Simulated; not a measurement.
# Angle-resolved view of monolayer GeS, strain +2 %, part 2 of 2

How far below the vacuum do the levels of monolayer GeS, strain +2 % lie, and where along the normal do they sit?

DFT, PBEsol, plane-wave PAW, scalar-relativistic; PAW set soft_1.

So far: The starting structure; The crystal that the slab is cut from; Relaxing the atoms; Layer-resolved bands, DOS and potential.

## (4) Layer-resolved bands, DOS and potential (continued)

The intensity has structure finer than the step of the table below, so its rows give means over 1 eV, whole bins alone (the curve runs from -26.0 to 1.44 eV). Peaks (eV: height): Ge K-beta valence -12.6: 33.5, -3.2: 100.0; Ge K-beta valence, E along x -12.5: 36.8, -3.3: 107; Ge K-beta valence, E along y -12.7: 31.7, -3.2: 98.4; Ge K-beta valence, E along z -12.6: 32.3, -0.9: 122; Ge L3-N1 -13.3: 16.9, -7.7: 99.6, -0.8: 36.7.

Shapes are the site's partial DOS without matrix elements, which overweights lines from ligand s bands. Intensity against emission energy less the core level's binding energy, zero at the valence-band maximum; means over each step; 7 of 10 lines; values in % of the unpolarised maximum:

| emission energy less the core level's binding energy (eV) | Ge K-beta valence | Ge K-beta valence, E along x | Ge K-beta valence, E along y | Ge K-beta valence, E along z | Ge L3-N1 | S K-beta | S K-beta, E along x |
| --- | --- | --- | --- | --- | --- | --- | --- |
| -25 | 0.687 | 0.676 | 0.674 | 0.710 | 0.153 | 0.194 | 0.192 |
| -24 | 0.802 | 0.797 | 0.785 | 0.824 | 0.178 | 0.581 | 0.571 |
| -23 | 0.871 | 0.859 | 0.855 | 0.900 | 0.200 | 0.193 | 0.189 |
| -22 | 0.979 | 0.961 | 0.961 | 1.01 | 0.232 | 0.142 | 0.140 |
| -21 | 1.14 | 1.12 | 1.12 | 1.18 | 0.274 | 0.148 | 0.146 |
| -20 | 1.37 | 1.35 | 1.34 | 1.42 | 0.331 | 0.163 | 0.161 |
| -19 | 1.70 | 1.68 | 1.66 | 1.76 | 0.412 | 0.185 | 0.183 |
| -18 | 2.21 | 2.19 | 2.14 | 2.28 | 0.536 | 0.214 | 0.211 |
| -17 | 3.05 | 3.02 | 2.95 | 3.17 | 0.747 | 0.254 | 0.250 |
| -16 | 4.69 | 4.62 | 4.51 | 4.94 | 1.19 | 0.313 | 0.307 |
| -15 | 8.61 | 8.33 | 8.22 | 9.28 | 2.71 | 0.437 | 0.414 |
| -14 | 18.4 | 17.9 | 17.7 | 19.6 | 11.0 | 1.08 | 0.923 |
| -13 | 30.7 | 32.4 | 29.5 | 30.2 | 16.4 | 1.95 | 1.83 |
| -12 | 28.1 | 31.6 | 25.8 | 27.1 | 9.79 | 1.44 | 1.33 |
| -11 | 14.8 | 16.4 | 13.6 | 14.2 | 4.22 | 1.07 | 1.09 |
| -10 | 9.64 | 10.3 | 9.39 | 9.21 | 5.61 | 1.62 | 1.72 |
| -9 | 10.0 | 10.5 | 10.3 | 9.25 | 16.5 | 4.16 | 4.68 |
| -8 | 14.2 | 15.0 | 15.1 | 12.6 | 76.1 | 22.9 | 25.2 |
| -7 | 18.2 | 19.1 | 19.4 | 16.1 | 61.5 | 20.0 | 21.4 |
| -6 | 24.9 | 26.8 | 27.0 | 21.1 | 26.7 | 12.0 | 11.6 |
| -5 | 47.0 | 53.7 | 50.9 | 36.6 | 14.0 | 20.2 | 22.6 |
| -4 | 84.2 | 93.9 | 86.0 | 72.6 | 12.6 | 63.8 | 69.1 |
| -3 | 98.2 | 104 | 97.3 | 93.7 | 11.4 | 88.9 | 83.6 |
| -2 | 87.8 | 77.8 | 89.1 | 96.5 | 12.4 | 84.7 | 82.1 |
| -1 | 81.1 | 44.4 | 81.4 | 118 | 31.5 | 66.2 | 63.7 |
| 0 | 54.0 | 23.0 | 51.2 | 87.8 | 19.6 | 35.9 | 22.4 |

Table of broadened DOS, unweighted empty DOS by E, zero at the valence-band maximum; read off at these points:

E (eV), broadened DOS, unweighted empty DOS (states/eV/cell) and a bar:
```
    -0.96       0.00 
    -0.76       0.00 
    -0.66       0.00 
    -0.46       0.00 
    -0.36       0.00 
    -0.16       0.00 
    -0.06       0.00 
     0.04       0.00 
     0.14       0.00 
     0.24       0.00 
     0.44       0.00 
     0.54       0.00 
     0.74       0.00 
     0.84       0.00 
     1.04       0.00 
     1.24       0.02 
     1.34       0.04 
     1.54       0.18 #
     1.64       0.32 ##
     1.84       0.80 ######
     1.94       1.15 #########
     2.14       1.86 ###############
     2.24       2.21 #################
     2.44       2.99 #######################
     2.54       3.41 ###########################
     2.74       3.75 #############################
     2.94       3.24 #########################
     3.04       2.99 #######################
     3.24       3.05 ########################
     3.34       3.23 #########################
     3.54       3.53 ###########################
     3.64       3.63 ############################
     3.84       3.82 ##############################
     3.94       3.85 ##############################
     4.14       3.62 ############################
     4.24       3.36 ##########################
     4.44       2.88 ######################
     4.54       2.83 ######################
     4.74       3.16 #########################
```

Recipe: projected DOS times atomic cross section and asymmetry factor (linear light, 30° from the polarisation), occupied states only, Fermi edge at 300 K, a Lorentzian width of 0.1 eV growing by 0 eV per eV of binding energy, and a resolution of 0.2 eV. Each atom is damped by exp[−depth/(λ cos θ)], θ = 60° from the normal, λ from the universal curve. Curves are cut 10 eV under the photon energy, above any shell that the free atom's threshold puts out of reach, or at the lower edge of the window: 11.1 eV at 21.2 eV, 26 eV at 150 eV, 26 eV at 1486.7 eV and 26 eV at 8047.8 eV. Matrix elements of the solid and inelastic losses aren't modelled, nor non-dipole terms, which matter above 3 keV.

Share of each shell in the spectrum's area (%), by photon energy:

| shell | 21.2 eV | 150 eV | 1486.7 eV | 8047.8 eV |
| --- | --- | --- | --- | --- |
| Ge 4s | 0.0 | 1.2 | 7.4 | 44.7 |
| Ge 4p | 20.4 | 0.4 | 3.3 | 5.4 |
| Ge 3d | 0.0 | 89.7 | 75.8 | 19.1 |
| S 3s | 0.0 | 2.6 | 9.0 | 28.6 |
| S 3p | 79.6 | 6.2 | 4.5 | 2.3 |

Cross sections used, in Mb an electron:

| shell | 21.2 eV | 150 eV | 1486.7 eV | 8047.8 eV |
| --- | --- | --- | --- | --- |
| Ge 4s | 0.0022 | 0.028 | 7.4e-4 | 2.2e-5 |
| Ge 4p | 0.73 | 0.012 | 3.6e-4 | 3.5e-6 |
| Ge 3d | - | 0.63 | 0.0019 | 3.0e-6 |
| S 3s | - | 0.067 | 9.8e-4 | 1.5e-5 |
| S 3p | 1.1 | 0.071 | 2.5e-4 | 8.4e-7 |

Regions along c: top from 10.0 to 14.1 Å, middle from 8.2 to 9.4 Å. The top region's edge passes close to a layer, so the weights are only a guide.

States with weight above 0.08 nearest the zero at X of the zone, within the window kept, -7.0 to 4.2 eV (levels that the program groups as degenerate share a row):

| E (eV) | weight, total | weight, top | weight, middle |
| --- | --- | --- | --- |
| -3.17 | 2.00 | 0.41 | 0.57 |
| -2.17 | 2.00 | 0.44 | 0.48 |
| -0.90 | 2.00 | 0.57 | 0.39 |
| 2.00 | 2.00 | 0.54 | 0.29 |
| 2.85 | 2.00 | 0.51 | 0.30 |
| 4.06 | 2.00 | 0.61 | 0.28 |

States with weight above 0.08 nearest the zero at Γ of the zone, within the window kept, -7.0 to 4.2 eV (levels that the program groups as degenerate share a row):

| E (eV) | weight, total | weight, top | weight, middle |
| --- | --- | --- | --- |
| -4.84 | 1.00 | 0.28 | 0.17 |
| -4.05 | 1.00 | 0.31 | 0.23 |
| -3.44 | 1.00 | 0.19 | 0.26 |
| -3.03 | 1.00 | 0.17 | 0.23 |
| -1.55 | 1.00 | 0.23 | 0.11 |
| -1.42 | 1.00 | 0.27 | 0.10 |
| 0.00 | 1.00 | 0.34 | 0.21 |
| 2.03 | 1.00 | 0.33 | 0.14 |
| 2.73 | 1.00 | 0.19 | 0.25 |
| 3.45 | 1.00 | 0.24 | 0.17 |

States with weight above 0.08 nearest the zero at Y of the zone, within the window kept, -7.0 to 4.2 eV (levels that the program groups as degenerate share a row):

| E (eV) | weight, total | weight, top | weight, middle |
| --- | --- | --- | --- |
| -2.45 | 2.00 | 0.59 | 0.56 |
| -2.07 | 2.00 | 0.38 | 0.37 |
| -0.40 | 2.00 | 0.43 | 0.47 |
| 2.24 | 2.00 | 0.56 | 0.23 |
| 3.64 | 2.00 | 0.50 | 0.30 |
| 3.94 | 2.00 | 0.62 | 0.28 |

States with weight above 0.08 nearest the zero at S of the zone, within the window kept, -7.0 to 4.2 eV (levels that the program groups as degenerate share a row):

| E (eV) | weight, total | weight, top | weight, middle |
| --- | --- | --- | --- |
| -4.30 | 2.00 | 0.42 | 0.47 |
| -3.56 | 2.00 | 0.50 | 0.34 |
| -1.12 | 2.00 | 0.66 | 0.36 |
| 3.72 | 2.00 | 0.59 | 0.44 |

The largest force component on a free atom is 0.020 eV/Å, so the atoms are at rest for these settings too.

## (5) Summary of results

* ionisation potential: 5.16 eV
* electron affinity (Kohn–Sham): 3.44 eV

The valence top of monolayer GeS, strain +2 % lies 5.16 eV below the vacuum and the lowest empty level 3.44 eV. The gap on the path is indirect, from a point between Γ and Y to a point between X and Γ. The scalar-relativistic gap is 0.66 eV wider than in the crystal as given, the usual direction, since the bands that disperse along the stacking narrow in few sheets; relaxation of the sheet may add to it. At 21.2 eV the valence spectrum has its highest listed peaks within 10.7 eV at 0.4 eV (S 3p), 0.9 eV (S 3p), 2.4 eV (S 3p), 3.1 eV (S 3p) and 3.5 eV (S 3p). At 1486.7 eV the valence spectrum has its highest listed peaks within 13 eV at 0.9 eV (mixed, Ge 4s leading), 3.6 eV (mixed, S 3p leading), 7.8 eV (Ge 4s), 12.2 eV (S 3s) and 12.9 eV (S 3s), and the deeper Ge 3d line at 24.0 eV is higher still (without the spin–orbit splitting that a measurement shows). The shell named is the one with most of the intensity, cross sections included, not always the one with most states there. In the main run, from 1486.7 eV towards hard X-rays the Ge 4s share grows by 37 points, as its cross section falls more slowly with photon energy than those of the shells it gains on. The strain counts from the parent's lattice, not from this functional's own. Where the k-mesh misses a band edge that the path finds, ionisation potential and affinity are moved to the path's edges (step: bands). Semilocal functionals put filled localised shells such as Ge 3d too near the top of the filled states. The affinity uses the Kohn–Sham gap, which is too small, so the true affinity is lower and the true ionisation potential usually higher.

What the underlying runs cost (GeS, cutoff 420 eV), all on 4 threads of Intel Xeon at 2.50GHz (Skylake/Cascade Lake), shared host:

| run | level | atoms | k-mesh | dense mesh | wall time |
| --- | --- | --- | --- | --- | --- |
| SCF and DOS | PBEsol | 8 | 4×8×6 | 4×12×10 | 42 s |
| relaxation of atoms | PBEsol+D3(BJ) | 4 | 6×6×1 | – | 26 s |
| SCF, states at listed k-points and DOS | PBEsol | 4 | 8×6×1 | – | 28 s |

[Logs are printed without paths, hosts, clocks, repeated set-up lines and the standing remarks that a program may print on its own settings, such as how far it seeks lower states.]

[Hosts, paths, dates, database ids (printed as entryN), source tags and the programs' standing remarks are cut or masked in the printed files.]

[Maps of the electrostatic potential energy from the program leave out the sawtooth potential of an applied field or a dipole correction, so their vacuum need not be flat; work functions include it.]
